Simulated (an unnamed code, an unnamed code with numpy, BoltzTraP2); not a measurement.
## Strain and the band edges of ZrSeS

Wanted: volume and shear deformation potentials of ZrSeS, with elastic constants from the same runs. The cell was relaxed beforehand at this level; its volume lies 11.8 % under that of the starting entry.

Calculated with the unnamed code; DFT LDA, scalar-relativistic, plane waves, PAW.

This is a report of a sequence of runs, with most program output left out.

### 1. Set-up

The structure is trigonal, space group P3m1 (No. 156). The conventional cell has a = 3.646 Å, b = 3.646 Å, c = 5.819 Å, α = 90.00°, β = 90.00°, γ = 120.00°. Nearest to Zr lie 3 S at 2.53 Å and 3 Se at 2.66 Å. Nearest to Se lie 3 Zr at 2.66 Å. S has 3 Zr at 2.53 Å nearest. Farther neighbours and most contacts between anions are not listed.

### 2. Tight relaxation

The runs that follow take small differences, which need a base closer to rest than an ordinary relaxation gives.

Input file input.yaml:

```yaml
crystal:
  lattice:
    - [3.6456244234, 0.0, 0.0]
    - [-1.8228122117, 3.1572033634, 0.0]
    - [0.0, 0.0, 5.8185131098]
  atoms:
    - { symbol: Zr, position: [0.0, 0.0, 0.0133372667] }
    - { symbol: Se, position: [0.6666666667, 0.3333333333, 0.7329961188] }
    - { symbol: S, position: [0.3333333333, 0.6666666667, 0.2536666145] }
kpoints:
  mp_grid: { grid: [12, 12, 6] }
hamiltonian:
  xc: lda
scf:
  occupations: { method: fixed }
output:
  forces: true
  stress: true
  eigenvalues: true
relax:
  adjacent_minimum: "off"
  f_tol: 0.001
  max_steps: 60
  cell: { stress_tol: 0.01 }
```

Launch:

```console
> dft run input.yaml --threads 2 --pin off --max-ram 5120MiB --backend cpu --events-out ev --progress --plain --runs-dir out
```

It took 18 s on 2 threads of INTEL XEON PLATINUM 8581C at 2.10GHz (Emerald Rapids), shared host; peak memory 0.53 GiB; 35 s of CPU time.

Little changed from the start: no atom moved by 0.005 Å and no cell edge by 0.1 %.

Numbers from this step:

* free energy: -10334.6595 eV
* pressure: 0.002419 GPa
* energy per atom: -3444.8865 eV
* volume per atom: 22.32 Å³
* VBM k: 0, 0, 0
* CBM k: 0, -0.5, -0.5
* gap on the ground-state mesh: 0.2510 eV
* direct gap on the ground-state mesh: 1.111 eV

### 3. Curvature at the band edges

Central differences along 13 directions give the curvature at each extremum. Two step lengths are used, which the caption names.

Input file input.yaml:

```yaml
crystal:
  lattice:
    - [3.6454735524, 0.0, 0.0]
    - [-1.8227367762, 3.1570727052, 0.0]
    - [0.0, 0.0, 5.8171555964]
  atoms:
    - { symbol: Zr, position: [0.0, 0.0, 0.013342499] }
    - { symbol: Se, position: [0.6666666667, 0.3333333333, 0.7329348132] }
    - { symbol: S, position: [0.3333333333, 0.6666666667, 0.2537226878] }
kpoints:
  mp_grid: { grid: [12, 12, 6] }
hamiltonian:
  xc: lda
scf:
  occupations: { method: gaussian, width: 0.01 }
  n_extra_bands: 9
output:
  eigenvalues: true
  eigenstates:
    kpoints:
      - [0.0, -0.5, -0.5]
      - [0.004641561, -0.502320781, -0.5]
      - [0.0, -0.49598029, -0.5]
      - [0.0, -0.5, -0.492593367]
      - [0.003282079, -0.498798676, -0.5]
      - [0.003282079, -0.504483404, -0.5]
      - [0.003282079, -0.50164104, -0.49476272]
      - [0.003282079, -0.50164104, -0.50523728]
      [... 151 more points cut here ...]
checkpoint:
  read: start.run
  write: ck
  compress: false
  write_wavefunctions: false
  write_every: 100000
```

Wall time 8.5 s (2 threads); peak memory 0.53 GiB.

This step gave:

```yaml
gap: 0.251 eV
least_direct_gap_at_the_extrema: 1.111 eV
```

Principal masses from central differences at 0.008 and 0.03 1/Å; none where several bands meet, where no mass tensor could be fitted or where the gap at the point is too small for a parabola. Band extrema:

| band | point | k1 | k2 | k3 | valleys in the zone | degeneracy | E - E_VBM (eV) | direct gap there (eV) | m1 (m_e) | m2 (m_e) | m3 (m_e) | DOS mass of one valley (m_e) | conductivity mass (m_e) | non-parabolicity (1/eV) |
| --- | --- | --- | --- | --- | --- | --- | --- | --- | --- | --- | --- | --- | --- | --- |
| conduction | L | 0 | -0.5 | -0.5 | 3 | 1 | 0.251 | 1.21 | 0.233 | 0.515 | 2.71 | 0.687 | 0.454 | - |
| conduction | A | 0 | 0 | -0.5 | 1 | 2 | 1.059 | 1.307 | - | - | - | - | - | - |
| valence | Γ | 0 | 0 | 0 | 1 | 2 | 0 | 1.111 | - | - | - | - | - | - |

The refined gap is 0.251 eV, within a few meV of the value on the ground-state mesh.

### 4. Strained cell: uniform, +0.5 %

Uniform scaling of the cell gives the volume potentials and the stiffness against it.

The cell differs from the one that the last finished run ended in (a 3.645 → 3.664 Å, b 3.645 → 3.664 Å, c 5.817 → 5.846 Å).

Input file input.yaml:

```yaml
crystal:
  lattice:
    - [3.6637009202, 0.0, 0.0]
    - [-1.8318504601, 3.1728580688, 0.0]
    - [0.0, 0.0, 5.8462413744]
  atoms:
    - { symbol: Zr, position: [0.0, 0.0, 0.013342499] }
    - { symbol: Se, position: [0.6666666667, 0.3333333333, 0.7329348132] }
    - { symbol: S, position: [0.3333333333, 0.6666666667, 0.2537226878] }
kpoints:
  mp_grid: { grid: [9, 9, 6] }
hamiltonian:
  xc: lda
scf:
  occupations: { method: gaussian, width: 0.01 }
  n_extra_bands: 7
output:
  forces: true
  stress: true
  eigenvalues: true
  eigenstates:
    kpoints: [[0.5, 0.5, 0.5], [0.0, 0.5, 0.5], [0.5, 0.0, 0.5], [0.0, 0.0, 0.0]]
  write_potential: true
  volumetric_format: npy
relax:
  adjacent_minimum: "off"
  f_tol: 0.002
  max_steps: 30
```

It took 15 s on 2 threads; peak memory 0.47 GiB.

Step by step:

| step | energy less that of the first step (eV) | largest force component (eV/Å) |
| --- | --- | --- |
| 1 | 0.0000 | 0.1724 |
| 2 | 0.0059 | 0.3855 |
| 3 | -0.0026 | 0.0287 |
| 4 | -0.0026 | 0.0108 |
| 5 | -0.0026 | 0.0001 |

Relaxation step 2 was tried and not accepted.

The run keeps the 6 symmetry operations that it works with, so distortions that break them were not tested.

The atoms that moved most (Å):

| atom | dx | dy | dz | length |
| --- | --- | --- | --- | --- |
| S3 | 0.000 | 0.000 | -0.016 | 0.016 |
| Se2 | 0.000 | 0.000 | 0.015 | 0.015 |

The relaxed structure:

```
Zr Se S
1.0
     3.66370    0.00000    0.00000
    -1.83185    3.17286    0.00000
     0.00000    0.00000    5.84624
Zr Se S
1 1 1
Direct
  0.00000 0.00000 0.01341
  0.66667 0.33333 0.73552
  0.33333 0.66667 0.25106
```

From the run's Fermi level; bands 1 to 17 are filled. Levels at the listed points:

| k1 | k2 | k3 | band 15 (eV) | band 16 (eV) | band 17 (eV) | band 18 (eV) | band 19 (eV) | band 20 (eV) |
| --- | --- | --- | --- | --- | --- | --- | --- | --- |
| 0.5 | 0.5 | 0.5 | -2.889 | -1.152 | -1.146 | 0.1418 | 2.668 | 2.994 |
| 0 | 0.5 | 0.5 | -2.889 | -1.152 | -1.146 | 0.1418 | 2.668 | 2.994 |
| 0.5 | 0 | 0.5 | -2.889 | -1.152 | -1.146 | 0.1418 | 2.668 | 2.994 |
| 0 | 0 | 0 | -0.203 | -0.1813 | -0.1813 | 0.9391 | 0.9391 | 1.532 |

The pressure is -0.60 GPa.

From the first step to the last the energy fell by 0.003 eV, and the largest move was 0.016 Å (S3).

### 5. Strained cell: uniform, -0.5 %

The same strain reversed: the difference of the two runs gives the linear term.

The cell differs from the one that the last finished run ended in (a 3.664 → 3.627 Å, b 3.664 → 3.627 Å, c 5.846 → 5.788 Å).

input.yaml, as its differences from that of step 4:

```diff
@@ -2,5 +2,5 @@
   lattice:
-    - [3.6637009202, 0.0, 0.0]
-    - [-1.8318504601, 3.1728580688, 0.0]
-    - [0.0, 0.0, 5.8462413744]
+    - [3.6272461847, 0.0, 0.0]
+    - [-1.8136230923, 3.1412873417, 0.0]
+    - [0.0, 0.0, 5.7880698184]
   atoms:
```

It took 14 s on 2 threads; peak memory 0.49 GiB; 28 s of CPU time.

The steps of the relaxation:

| step | energy less that of the first step (eV) | largest force component (eV/Å) |
| --- | --- | --- |
| 1 | 0.0000 | 0.1747 |
| 2 | 0.0039 | 0.3357 |
| 3 | -0.0025 | 0.0219 |
| 4 | -0.0025 | 0.0086 |
| 5 | -0.0025 | 0.0001 |

Relaxation step 2 was tried and not accepted.

Forces are held to the 6 operations that the run works with; a distortion that breaks them can't arise in this run.

The atoms that moved most (Å):

| atom | dx | dy | dz | length |
| --- | --- | --- | --- | --- |
| S3 | 0.000 | 0.000 | 0.015 | 0.015 |
| Se2 | 0.000 | 0.000 | -0.014 | 0.014 |

Final coordinates:

```xyz
3
Lattice="3.6272 0.0000 0.0000 -1.8136 3.1413 0.0000 0.0000 0.0000 5.7881" Properties=species:S:1:pos:R:3 pbc="T T T"
Zr    0.0000    0.0000    0.0766
Se    1.8136    1.0471    4.2279
S     0.0000    2.0942    1.4836
```

From the run's Fermi level; bands 1 to 17 are filled. Levels at the listed points:

| k1 | k2 | k3 | band 15 (eV) | band 16 (eV) | band 17 (eV) | band 18 (eV) | band 19 (eV) | band 20 (eV) |
| --- | --- | --- | --- | --- | --- | --- | --- | --- |
| 0.5 | 0.5 | 0.5 | -2.956 | -1.107 | -1.065 | 0.0635 | 2.802 | 3.165 |
| 0 | 0.5 | 0.5 | -2.956 | -1.107 | -1.065 | 0.0635 | 2.802 | 3.165 |
| 0.5 | 0 | 0.5 | -2.956 | -1.107 | -1.065 | 0.0635 | 2.802 | 3.165 |
| 0 | 0 | 0 | -0.1304 | -0.1109 | -0.1109 | 0.9864 | 0.9864 | 1.472 |

The pressure is 0.72 GPa.

### 6. Strained cell: along x, +0.5 %

A stretch along x gives the potentials and stresses for that axis.

The cell differs from the one that the last finished run ended in (a 3.627 → 3.664 Å, b 3.627 → 3.650 Å, c 5.788 → 5.817 Å).

input.yaml, as its differences from that of step 5:

```diff
@@ -2,5 +2,5 @@
   lattice:
-    - [3.6272461847, 0.0, 0.0]
-    - [-1.8136230923, 3.1412873417, 0.0]
-    - [0.0, 0.0, 5.7880698184]
+    - [3.6637009202, 0.0, 0.0]
+    - [-1.8318504601, 3.1570727052, 0.0]
+    - [0.0, 0.0, 5.8171555964]
   atoms:
```

Run time: 31 s. Hardware: 2 threads; peak memory 0.6 GiB.

The steps of the relaxation:

| step | energy less that of the first step (eV) | largest force component (eV/Å) |
| --- | --- | --- |
| 1 | 0.0000 | 0.0510 |
| 2 | 0.0004 | 0.1053 |
| 3 | -0.0003 | 0.0079 |
| 4 | -0.0003 | 0.0027 |
| 5 | -0.0003 | 0.0001 |

Relaxation step 2 was tried and not accepted.

Forces are held to the 2 operations that the run works with; a distortion that breaks them can't arise in this run.

Final coordinates:

```xyz
3
Lattice="3.6637 0.0000 0.0000 -1.8319 3.1571 0.0000 0.0000 0.0000 5.8172" Properties=species:S:1:pos:R:3 pbc="T T T"
Zr    0.0000   -0.0006    0.0779
Se    1.8319    1.0501    4.2679
S     0.0000    2.1076    1.4714
```

From the run's Fermi level; bands 1 to 17 are filled. Levels at the listed points:

| k1 | k2 | k3 | band 15 (eV) | band 16 (eV) | band 17 (eV) | band 18 (eV) | band 19 (eV) | band 20 (eV) |
| --- | --- | --- | --- | --- | --- | --- | --- | --- |
| 0.5 | 0.5 | 0.5 | -2.907 | -1.139 | -1.117 | 0.112 | 2.689 | 3.029 |
| 0 | 0.5 | 0.5 | -2.907 | -1.154 | -1.131 | 0.1291 | 2.703 | 3.039 |
| 0.5 | 0 | 0.5 | -2.907 | -1.139 | -1.117 | 0.112 | 2.689 | 3.029 |
| 0 | 0 | 0 | -0.1851 | -0.1737 | -0.1535 | 0.9267 | 0.9641 | 1.515 |

### 7. Strained cell: along x, -0.5 %

The cell differs from the one that the last finished run ended in (a 3.664 → 3.627 Å, b 3.650 → 3.641 Å, γ 120.1 → 119.9°).

input.yaml, as its differences from that of step 6:

```diff
@@ -2,4 +2,4 @@
   lattice:
-    - [3.6637009202, 0.0, 0.0]
-    - [-1.8318504601, 3.1570727052, 0.0]
+    - [3.6272461847, 0.0, 0.0]
+    - [-1.8136230923, 3.1570727052, 0.0]
     - [0.0, 0.0, 5.8171555964]
```

The job ended after 26 s (2 threads; peak memory 0.6 GiB; 51 s of CPU time).

Relaxation path:

| step | energy less that of the first step (eV) | largest force component (eV/Å) |
| --- | --- | --- |
| 1 | 0.0000 | 0.0499 |
| 2 | 0.0002 | 0.0891 |
| 3 | -0.0002 | 0.0074 |
| 4 | -0.0002 | 0.0013 |

Relaxation step 2 was tried and not accepted.

The run keeps the 2 symmetry operations that it works with, so distortions that break them were not tested.

The relaxed structure:

```cif
data_structure
_symmetry_space_group_name_H-M 'P 1'
_symmetry_Int_Tables_number 1
_cell_length_a 3.6272
_cell_length_b 3.6409
_cell_length_c 5.8172
_cell_angle_alpha 90.000
_cell_angle_beta 90.000
_cell_angle_gamma 119.876
_cell_volume 66.62
loop_
_atom_site_label
_atom_site_type_symbol
_atom_site_fract_x
_atom_site_fract_y
_atom_site_fract_z
_atom_site_occupancy
Zr1 Zr 0.00005 0.00011 0.01326 1
Se2 Se 0.66706 0.33412 0.73229 1
S3 S 0.33289 0.66577 0.25445 1
```

From the run's Fermi level; bands 1 to 17 are filled. Levels at the listed points:

| k1 | k2 | k3 | band 15 (eV) | band 16 (eV) | band 17 (eV) | band 18 (eV) | band 19 (eV) | band 20 (eV) |
| --- | --- | --- | --- | --- | --- | --- | --- | --- |
| 0.5 | 0.5 | 0.5 | -2.944 | -1.129 | -1.103 | 0.0861 | 2.767 | 3.126 |
| 0 | 0.5 | 0.5 | -2.945 | -1.136 | -1.064 | 0.069 | 2.758 | 3.111 |
| 0.5 | 0 | 0.5 | -2.944 | -1.129 | -1.103 | 0.0861 | 2.767 | 3.126 |
| 0 | 0 | 0 | -0.1693 | -0.1473 | -0.1143 | 0.9524 | 0.9914 | 1.482 |

From the first step to the last the energy fell by 0.000 eV, and the largest move was 0.005 Å (S3).

### 8. Strained cell: along z, +0.5 %

A stretch along z gives the potentials and stresses for that axis.

The cell differs from the one that the last finished run ended in (a 3.627 → 3.645 Å, c 5.817 → 5.846 Å; other edges change by under 0.2 %).

input.yaml, as its differences from that of step 7:

```diff
@@ -2,5 +2,5 @@
   lattice:
-    - [3.6272461847, 0.0, 0.0]
-    - [-1.8136230923, 3.1570727052, 0.0]
-    - [0.0, 0.0, 5.8171555964]
+    - [3.6454735524, 0.0, 0.0]
+    - [-1.8227367762, 3.1570727052, 0.0]
+    - [0.0, 0.0, 5.8462413744]
   atoms:
```

The job ended after 15 s (2 threads; peak memory 0.5 GiB; 29 s of CPU time).

From the run's Fermi level; bands 1 to 17 are filled. Levels at the listed points:

| k1 | k2 | k3 | band 15 (eV) | band 16 (eV) | band 17 (eV) | band 18 (eV) | band 19 (eV) | band 20 (eV) |
| --- | --- | --- | --- | --- | --- | --- | --- | --- |
| 0.5 | 0.5 | 0.5 | -2.928 | -1.15 | -1.109 | 0.1027 | 2.735 | 3.08 |
| 0 | 0.5 | 0.5 | -2.928 | -1.15 | -1.109 | 0.1027 | 2.735 | 3.08 |
| 0.5 | 0 | 0.5 | -2.928 | -1.15 | -1.109 | 0.1027 | 2.735 | 3.08 |
| 0 | 0 | 0 | -0.2018 | -0.1456 | -0.1456 | 0.963 | 0.963 | 1.498 |

### 9. Strained cell: along z, -0.5 %

The opposite sign, so that central differences cancel the even orders.

The cell differs from the one that the last finished run ended in (c 5.846 → 5.788 Å).

input.yaml, as its differences from that of step 8:

```diff
@@ -4,3 +4,3 @@
     - [-1.8227367762, 3.1570727052, 0.0]
-    - [0.0, 0.0, 5.8462413744]
+    - [0.0, 0.0, 5.7880698184]
   atoms:
```

Elapsed: 14 s, on 2 threads; peak memory 0.51 GiB.

From the run's Fermi level; bands 1 to 17 are filled. Levels at the listed points:

| k1 | k2 | k3 | band 15 (eV) | band 16 (eV) | band 17 (eV) | band 18 (eV) | band 19 (eV) | band 20 (eV) |
| --- | --- | --- | --- | --- | --- | --- | --- | --- |
| 0.5 | 0.5 | 0.5 | -2.923 | -1.117 | -1.109 | 0.0967 | 2.726 | 3.071 |
| 0 | 0.5 | 0.5 | -2.923 | -1.117 | -1.109 | 0.0967 | 2.726 | 3.071 |
| 0.5 | 0 | 0.5 | -2.923 | -1.117 | -1.109 | 0.0967 | 2.726 | 3.071 |
| 0 | 0 | 0 | -0.1544 | -0.1544 | -0.1401 | 0.955 | 0.955 | 1.501 |

### 10. Deformation potentials

Levels of different cells share no zero. Differences between bands need none; single edges are taken against the potential at the nuclei and a deep semicore band.

This step: DFT LDA, scalar-relativistic, plane waves, PAW (unnamed code with numpy post-processing).

This step gave:

```
modulus for uniform scaling (Voigt)     : 44.1 GPa
conduction volume potential             : 5.154 eV, from the deepest semicore band
valence volume potential                : 0.202 eV, from the deepest semicore band
longitudinal constants                  : 129.7, 129.7, 48.2 GPa, along x, y and z of the run's Cartesian frame, ions relaxed
bulk modulus                            : 34 GPa
volume deformation potential of the gap : 4.952 eV, dE_gap/dlnV
```

Central differences at +-0.005; hydro per unit volume strain; mean over a degenerate set; potential at the nuclei: smooth potential under a Gaussian of 0.2 Å, mean over atoms; neither reference gives absolute potentials; axial rows are left out, since a level close to the edge can cross it under strain. Deformation, by row:

| strain | band | point | kx (Å⁻¹) | ky (Å⁻¹) | kz (Å⁻¹) | dE/d(strain), from the electrostatic potential at the nuclei (eV) | the same from the deepest semicore band (eV) | lowest branch less the mean (eV) | highest branch less the mean (eV) |
| --- | --- | --- | --- | --- | --- | --- | --- | --- | --- |
| hydro | conduction | L | -0.862 | 0.498 | -0.54 | 3.273 | 5.154 | - | - |
| hydro | valence | Γ | 0 | 0 | 0 | -1.68 | 0.202 | 0 | 0 |

One per cent more volume, by uniform scaling, moves the gap of 0.25 eV by +50 meV.

### 11. Summary of results

| Quantity | Value |
| --- | --- |
| modulus for uniform scaling (Voigt) | 44.1 GPa |
| conduction volume potential | 5.154 eV, from the deepest semicore band |
| valence volume potential | 0.202 eV, from the deepest semicore band |
| longitudinal constants | 129.7, 129.7, 48.2 GPa, along x, y and z of the run's Cartesian frame, ions relaxed |
| bulk modulus | 34 GPa |
| volume deformation potential of the gap | 4.952 eV, dE_gap/dlnV |

What this shows: The gap changes by 4.95 eV per unit of uniform volume strain; no pressure coefficient is given, since the simple scheme used here fails for monoclinic and triclinic cells, for very soft cells and where levels near the edge can cross. Uniform shrinking of the cell narrows the gap. Differences between bands need no reference. Shifts of a single edge depend on the reference, and neither one used here is absolute. Spin–orbit coupling is left out, which can shift and split bands of the heavier elements.

[Launcher and loader lines and one remark on files are left out of these logs.]

[Logs are printed without paths, hosts, clocks, repeated set-up lines and the standing remarks that a program may print on its own settings, such as how far it seeks lower states.]

[Hosts, paths, dates, database ids (printed as entryN), source tags and the programs' standing remarks are cut or masked in the printed files.]
